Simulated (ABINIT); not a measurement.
A series of runs on GaP (F-43m).

```
Ga P
1.0
     0.00000    2.72525    2.72525
     2.72525    0.00000    2.72525
     2.72525    2.72525    0.00000
Ga P
1 1
Cartesian
  0.0000 0.0000 0.0000
  1.3626 1.3626 1.3626
```

The cell and positions come from the Crystallography Open Database and are kept as given unless a step says otherwise.

Binding of the lowest exciton below the direct gap on several meshes. The term is the screened Coulomb energy of one cell of the mesh. Program: ABINIT 10.8.3.

| run | mesh cell's Coulomb term (eV) | binding (eV) |
| --- | --- | --- |
| 12×12×12 | 0.09312 | 0.094 |
| 10×10×10 | 0.1117 | 0.112 |
| 6×6×6 | 0.1862 | 0.182 |
| 4×4×4 | 0.2794 | 0.258 |

**Question.** Fit the values against the mesh cell's Coulomb term by a straight line and predict the withheld run, 8×8×8 (mesh cell's Coulomb term = 0.1397). How good is the prediction?

Least squares: the means are x = 0.1676 and y = 0.162 eV; Σ(x − x̄)(y − ȳ) = 0.01901 and Σ(x − x̄)² = 0.02151, so the slope is 0.8838.

binding: 0.013 +0.8838 x eV, with an r.m.s. residual of 0.003 eV. It predicts 0.137 eV; the run gave 0.139 eV, a miss of +0.002 eV, 1 % of the range of the series. The prediction is good.

The binding follows the mesh's own term while the mesh is too coarse to resolve the exciton, and levels off only beyond that, so no converged binding can be read from this line.

Limits: not at the basis limit; no spin-orbit coupling; coarse k mesh.

Wall times in the study that this comes from, which may hold more runs than are used here (ABINIT, PBE, GaP, 2 atoms, cutoff 45 Ha), all on 4 MPI ranks of Arm Neoverse V2, shared host:

| run | k-mesh | bands | empty bands | screening cutoff | wall time |
| --- | --- | --- | --- | --- | --- |
| SCF | 6×6×6 | – | – | – | 13 s |
| states at fixed density | 4×4×4 | 112 | – | – | 74 s |
| BSE | 4×4×4 | 14 | 1 | 3 Ha | 3.2 s |
| states at fixed density | 6×6×6 | 25 | – | – | 8 s |
| BSE | 6×6×6 | 14 | 1 | 3 Ha | 12 s |
| states at fixed density | 8×8×8 | 25 | – | – | 13 s |
| BSE | 8×8×8 | 14 | 1 | 3 Ha | 64 s |
| states at fixed density | 10×10×10 | 25 | – | – | 19 s |
| BSE | 10×10×10 | 14 | 1 | 3 Ha | 4.5 min |
| states at fixed density | 12×12×12 | 25 | – | – | 28 s |
| BSE | 12×12×12 | 14 | 1 | 3 Ha | 16 min |

Each time is that of one step. Some steps read the files of earlier runs, which need not all be listed here.

[Paths, hosts, dates, memory and timing lines, banners, echoed tables and standing remarks are left out of the program output.]

[Logs are printed without paths, hosts, clocks, repeated set-up lines and the standing remarks that a program may print on its own settings, such as how far it seeks lower states.]

[Runs of the session that timed out or met a known fault of the program may be left out.]

[Hosts, paths, dates, database ids (printed as entryN), source tags and the programs' standing remarks are cut or masked in the printed files.]

[G0W0 gaps are taken among the corrected bands and points alone; a level outside them can change the order at an edge.]

[Where the unnamed code stands beside ABINIT at settings called matched, ABINIT's density can come from a denser mesh and the files from another edition; pairs whose starting gaps differed by over 0.03 eV were left out, so agreement reads better than it is.]
